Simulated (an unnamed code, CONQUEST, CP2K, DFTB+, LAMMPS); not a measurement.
**K+ triflate in ethylene carbonate and vinylene carbonate and ethyl methyl carbonate at 300 K (117 atoms) in CONQUEST**

Aim: run K+ triflate in ethylene carbonate and vinylene carbonate and ethyl methyl carbonate at 300 K (117 atoms) in CONQUEST and see how near its forces come to a plane-wave reference.

Calculated with CONQUEST 1.3; the method is named at each step.

### 1. Set-up

The cell holds 117 atoms: 32 C, 33 O, 42 H, 2 S, 6 F and 2 K. Its edges and angles: a = 11.378 Å, b = 11.378 Å, c = 11.378 Å, α = 90.0°, β = 90.0°, γ = 90.0°. 3 ethylene carbonate, 3 vinylene carbonate, 3 ethyl methyl carbonate, 2 K+, 2 triflate placed at random, at 1.36 g/cm³; overlaps pushed apart, then 10 ps at 550 K with Joung-Cheatham ions (J. Phys. Chem. B 112, 9020 (2008)); MMFF94 bonds, angles, torsions, charges and radii (Halgren, J. Comput. Chem. 17, 490 (1996)) in harmonic and 12-6 forms; charges of ions scaled by 0.8. Snapshot after 30 ps at 300 K and fixed volume.

The yardstick, on the same geometry:

* method: Kohn-Sham DFT, PBE, PAW, plane waves (unnamed code); cutoff 420 eV, Γ point, fermi-dirac smearing of 0.05 eV; PAW set soft_2
* r.m.s. force component: 1.235 eV/Å
* longest force: 6.466 eV/Å
* pressure: 2.536 GPa
* gap (highest filled to lowest empty level): 3.824 eV
* SCF cycles: 11
* time: 31 s on 4 threads of Intel Xeon Platinum 8259CL at 2.50GHz (Skylake/Cascade Lake), shared host
* CPU time: 73 s

### 2. PBE, grid 120 Ha

Method: Kohn-Sham DFT, PBE, norm-conserving pseudopotentials, pseudo-atomic orbitals (double zeta with polarisation), diagonalisation.

The .ion files beside the input carry potential, basis and functional.

File Conquest_input:

```
IO.Title cell
IO.Coordinates coords.dat
IO.FractionalAtomicCoords T
IO.Iprint 1
General.NumberOfSpecies 6
AtomMove.TypeOfRun static
AtomMove.CalcStress T
Grid.GridCutoff 120
DM.SolutionMethod diagon
SC.MaxIters 100
SC.LinearMixingFactor 0.3
minE.SCTolerance 1e-06
Diag.kT 0.001837
Diag.MPMesh T
Diag.GammaCentred T
Diag.MPMeshX 1
Diag.MPMeshY 1
Diag.MPMeshZ 1
%block ChemicalSpeciesLabel
1 12.011 C
2 15.999 O
3 1.008 H
4 32.060 S
5 18.998 F
6 39.098 K
%endblock
```

File coords.dat:

```
21.502116 0.000000 0.000000
0.000000 21.502116 0.000000
0.000000 0.000000 21.502116
117
0.34798 0.65216 0.36000 1 T T T
0.37363 0.53522 0.30616 1 T T T
0.48269 0.50279 0.34222 2 T T T
0.47664 0.43428 0.44310 1 T T T
0.38753 0.40620 0.49787 2 T T T
0.58998 0.40223 0.47102 2 T T T
0.58824 0.31008 0.55573 1 T T T
0.42794 0.70866 0.35764 3 T T T
0.32377 0.63640 0.44785 3 T T T
0.28389 0.69757 0.30544 3 T T T
0.37931 0.55828 0.21405 3 T T T
0.30461 0.47130 0.31754 3 T T T
0.55091 0.23101 0.51732 3 T T T
0.53192 0.33495 0.62829 3 T T T
0.68037 0.29553 0.58824 3 T T T
0.83354 0.49720 0.28129 1 T T T
0.87640 0.43016 0.38762 1 T T T
0.98638 0.46844 0.42226 2 T T T
0.98404 0.57801 0.47584 1 T T T
0.89495 0.63151 0.49961 2 T T T
0.09798 0.61976 0.48700 2 T T T
0.10340 0.73838 0.52212 1 T T T
0.90431 0.48073 0.21322 3 T T T
0.81868 0.58719 0.29515 3 T T T
0.75026 0.47114 0.24021 3 T T T
0.88781 0.34198 0.36276 3 T T T
0.81586 0.44145 0.45910 3 T T T
0.07318 0.79214 0.45188 3 T T T
0.18770 0.76645 0.55448 3 T T T
0.04396 0.74701 0.60155 3 T T T
0.54590 0.75496 0.07109 1 T T T
0.47729 0.84446 0.14375 1 T T T
0.54443 0.88871 0.24422 2 T T T
0.61125 0.98760 0.21625 1 T T T
0.63387 0.02120 0.11445 2 T T T
0.66228 0.03218 0.31346 2 T T T
0.74401 0.12199 0.28171 1 T T T
0.60368 0.70207 0.13101 3 T T T
0.60597 0.80993 0.01914 3 T T T
0.49251 0.70364 0.01427 3 T T T
0.39780 0.79995 0.17754 3 T T T
0.44791 0.92007 0.09107 3 T T T
0.75562 0.17432 0.36329 3 T T T
0.70369 0.18716 0.22155 3 T T T
0.82358 0.08457 0.24655 3 T T T
0.90965 0.07682 0.04144 2 T T T
0.96730 0.98390 0.03204 1 T T T
0.08321 0.97293 0.04239 2 T T T
0.10594 0.85030 0.06081 1 T T T
0.00503 0.79325 0.99710 1 T T T
0.91226 0.87975 0.00213 2 T T T
0.12110 0.82329 0.15368 3 T T T
0.19100 0.82797 0.01760 3 T T T
0.02261 0.77111 0.90716 3 T T T
0.99094 0.71236 0.04127 3 T T T
0.17126 0.56782 0.02348 2 T T T
[... 57 atom lines left out ...]
0.85149 0.18603 0.56792 5 T T T
0.02304 0.27270 0.61697 5 T T T
0.71339 0.97978 0.89040 6 T T T
0.27750 0.01342 0.74538 6 T T T
```

Launch:

```console
$ OMP_NUM_THREADS=1 mpirun -np 4 Conquest > output.txt
```

Numbers of over 12 decimals in the logs are rounded to 6 here.

Conquest_out:

```text
      Simulation cell dimensions:    21.5021 a0 x    21.5021 a0 x    21.5021 a0
        This calculation includes non-local pseudopotentials,
         with a maximum core radius of     11.52907648
    Job title: cell
    Job to be run: static calculation
    Ground state search:
      Support functions represented with PAO basis
      1:1 PAO to SF mapping
      Non-spin-polarised electrons
      Solving for the K matrix using diagonalisation
      Using Fermi-Dirac smearing
    Integration grid size:    108 x  108 x  108
    Integration grid spacing:  0.199 a0 x 0.199 a0 x 0.199 a0
    Number of species:  6
    --------------------------------------------------------
    |   #  mass (au)  Charge (e)  SF Rad (a0)  NSF  Label  |
    --------------------------------------------------------
    |   1     12.011       4.000        6.570   13  C      |
    |   2     15.999       6.000        5.176   13  O      |
    |   3      1.008       1.000        6.968    5  H      |
    |   4     32.060       6.000        6.371   13  S      |
    |   5     18.998       7.000        4.778   13  F      |
    |   6     39.098       9.000       11.747   14  K      |
    --------------------------------------------------------
          SCF tolerance:                 0.00000100
          SCF iterations:               100
    The calculation will be performed on     4 processes
    The calculation will be performed on     1 thread
    Using the default matrix multiplication kernel
    The functional used will be GGA PBE96
    set_atom_dens: In set_atomic_density, electrons :     440.000000000000
    PulayMixSC: Starting Pulay mixing, A_up =  0.300 A_dn =  0.300
    PulayMixSC: Spin non-polarised calculation.
          Harris-Foulkes Energy            :      -993.718369 Ha
    PulayMixSC: Pulay iteration     1 residual:              0.25556E-02
          Harris-Foulkes Energy            :      -992.275622 Ha
    PulayMixSC: Pulay iteration     2 residual:              0.13172E-02
          Harris-Foulkes Energy            :      -992.056931 Ha
    PulayMixSC: Pulay iteration     3 residual:              0.73262E-03
          Harris-Foulkes Energy            :      -991.998645 Ha
    PulayMixSC: Pulay iteration     4 residual:              0.21129E-03
          Harris-Foulkes Energy            :      -991.995700 Ha
    PulayMixSC: Pulay iteration     5 residual:              0.67202E-04
          Harris-Foulkes Energy            :      -991.995030 Ha
    PulayMixSC: Pulay iteration     6 residual:              0.24404E-04
          Harris-Foulkes Energy            :      -991.994956 Ha
    PulayMixSC: Pulay iteration     7 residual:              0.92486E-05
          Harris-Foulkes Energy            :      -991.994948 Ha
    PulayMixSC: Pulay iteration     8 residual:              0.34160E-05
          Harris-Foulkes Energy            :      -991.994946 Ha
    PulayMixSC: Pulay iteration     9 residual:              0.13034E-05
          Harris-Foulkes Energy            :      -991.994946 Ha
    PulayMixSC: Pulay iteration    10 residual:              0.43620E-06
    PulayMixSC: Reached SCF tolerance of  0.43620E-06 after     10 iterations
      | Number of electrons      =       440.000158
      |* Harris-Foulkes energy   =      -991.994946 Ha
      |* DFT total energy        =      -991.994946 Ha
    force: Forces on atoms (Ha/a0)
    force:  Atom   X              Y              Z
    force:     1   0.0128063346   0.0118713505  -0.0188359018
    force:     2  -0.0280750013   0.0503547651  -0.0321713383
    force:     3   0.0446419701  -0.0533197992   0.0427272429
    force:     4   0.0208736147   0.0055042074  -0.0094301551
    force:     5   0.0099270910   0.0028085076  -0.0119547689
    force:     6  -0.0190241145   0.0123615056  -0.0152085750
    force:     7   0.0235370936  -0.0015169208   0.0148742018
    force:     8  -0.0004596755  -0.0035580886   0.0015709291
    force:     9  -0.0173197072   0.0054934548   0.0406567708
    force:    10  -0.0188235341   0.0081055352   0.0020581197
    force:    11   0.0053829884  -0.0116848729  -0.0268598481
    force:    12  -0.0122872938  -0.0169483112   0.0059747149
    force:    13  -0.0016346033  -0.0157137947  -0.0051671721
    force:    14  -0.0079451620   0.0014026207   0.0150225721
    force:    15  -0.0105397449   0.0009667453  -0.0078858437
    force:    16   0.0217024033  -0.0349398283  -0.0309653180
    force:    17  -0.0376268051   0.0245616371  -0.0143095601
    force:    18   0.0509530626   0.0348622809   0.0241793891
    force:    19   0.0284831614  -0.0075529884  -0.0197146282
    force:    20  -0.0105751197   0.0073317803   0.0097548725
    force:    21  -0.0097011993  -0.0397556105  -0.0091685671
    force:    22  -0.0355700474  -0.0009658281   0.0460588995
    force:    23  -0.0095530121   0.0115548883   0.0013147347
    force:    24   0.0035168531   0.0454273947   0.0100019949
[...]
force:   110   0.0225068920  -0.0256660614  -0.0571417742
    force:   111   0.0024801150   0.0114863297  -0.0068594058
    force:   112  -0.0188967744  -0.0001324488  -0.0137186265
    force:   113  -0.0046632439   0.0028665890   0.0065294428
    force:   114   0.0272777784  -0.0021042437   0.0186973547
    force:   115  -0.0004892682  -0.0016118431  -0.0057468794
    force:   116   0.0005975066  -0.0002578080   0.0027422096
    force:   117   0.0137531120  -0.0049704936  -0.0043342022
    force: Maximum force :        0.12324427(Ha/a0) on atom        70 in y direction
    force: Force Residual:        0.04314058 Ha/a0
    force: Total stress:         -4.35420052    -6.13075748    -3.05843730 GPa
    force: Average pressure:      4.51446510 GPa
    get_E_and_F: Change in energy during last step of electronic optimisation:  0.22966E-06
```

Banners, paths, timers and routine set-up lines are dropped from the logs unmarked, and long logs keep their key lines alone; longer cuts are marked.

Numbers from this run, and their distance from the reference:

```yaml
r_m_s_force_component: 1.281 eV/Å
r_m_s_difference_of_force_components: 320.1 meV/Å
longest_difference_of_force_vectors: 1180 meV/Å
force_difference_over_r_m_s_force: 25.92 %
slope_of_forces_against_the_reference_s: 1.004
correlation_of_force_components: 0.9683
spacing_of_highest_filled_and_lowest_empty_level: 3.793 eV
gap_difference: -0.0304 eV
pressure: 4.514 GPa
pressure_difference: 1.979 GPa
```

This run lies far from the reference in forces at the same functional.

Length of the force difference by element (eV/Å):

```csv
element,atoms,mean,most
C,32,0.48,0.98
F,6,0.46,0.53
H,42,0.49,0.64
K,2,0.053,0.066
O,33,0.62,1.2
S,2,0.60,0.60
```

Levels nearest the highest filled one (eV from it): -1.16, -1.05, -1.02, -0.98, -0.89, -0.85, -0.76, -0.56, -0.42, -0.19, -0.17, 0.00, 3.79, 4.64, 4.78, 4.87, 4.99, 5.02, 5.05, 5.09, 5.13, 5.24, 5.34, 5.42.

The surroundings of C88, which bears the longest force, nearest first, numbered as they follow in the input and with coordinates relative to it.

```csv
atom,x,y,z,distance (Å),Fx,Fy,Fz (eV/Å)
C88,0.00,0.00,0.00,0.00,5.94,-2.47,1.74
H91,1.04,0.02,0.32,1.09,0.18,-0.04,0.24
C87,-0.89,0.91,0.06,1.27,-0.72,5.62,0.90
O89,-0.47,-1.23,-0.39,1.37,-1.76,0.87,-1.23
C85,-1.75,-0.85,-0.73,2.08,-3.12,-1.63,-0.92
H90,-0.77,1.92,0.49,2.13,-0.23,-0.16,-0.45
O86,-2.02,0.54,-0.54,2.16,-1.06,-2.32,-0.26
O66,2.46,-1.01,1.89,3.26,-0.82,0.68,0.11
O84,-2.64,-1.60,-1.10,3.28,0.74,0.17,-0.08
```

Forces lie 26 % from the reference's.

### 3. Outcome

- force difference from the reference: CONQUEST PBE, grid 120 Ha, 26 %

In words: The PBE run in local orbitals differs by 26 % (CONQUEST PBE, grid 120 Ha); basis, grid and potentials can all enter. At the same functional, the gap of CONQUEST PBE, grid 120 Ha lies 0.03 eV below the reference's 3.82 eV. In pressure, CONQUEST PBE, grid 120 Ha misses by +2.0 GPa, at the same functional. The network of contacts between molecules at the start is that of the classical potential that made the cell, and needn't be the one that DFT or experiment would give. The reference's PBE has no dispersion term, which matters for the binding between molecules or layers. The density was typed from a rule of thumb and may lie off the real one at this temperature. The electronic-structure runs sample only Γ, in a cell whose shortest periodic width is 11 Å.

[Also dropped from logs without a mark: logging warnings of Python, and SIESTA's first energy breakdown and zero terms.]

[Logs are printed without paths, hosts, clocks, repeated set-up lines and the standing remarks that a program may print on its own settings, such as how far it seeks lower states.]

[Hosts, paths, dates, database ids (printed as entryN), source tags and the programs' standing remarks are cut or masked in the printed files.]

[The MMFF94 radii named for the starting cell were scaled by 0.96; in molecules described by MMFF94, hydrogen bound to N, O or S took a small fixed 12-6 site in their place.]
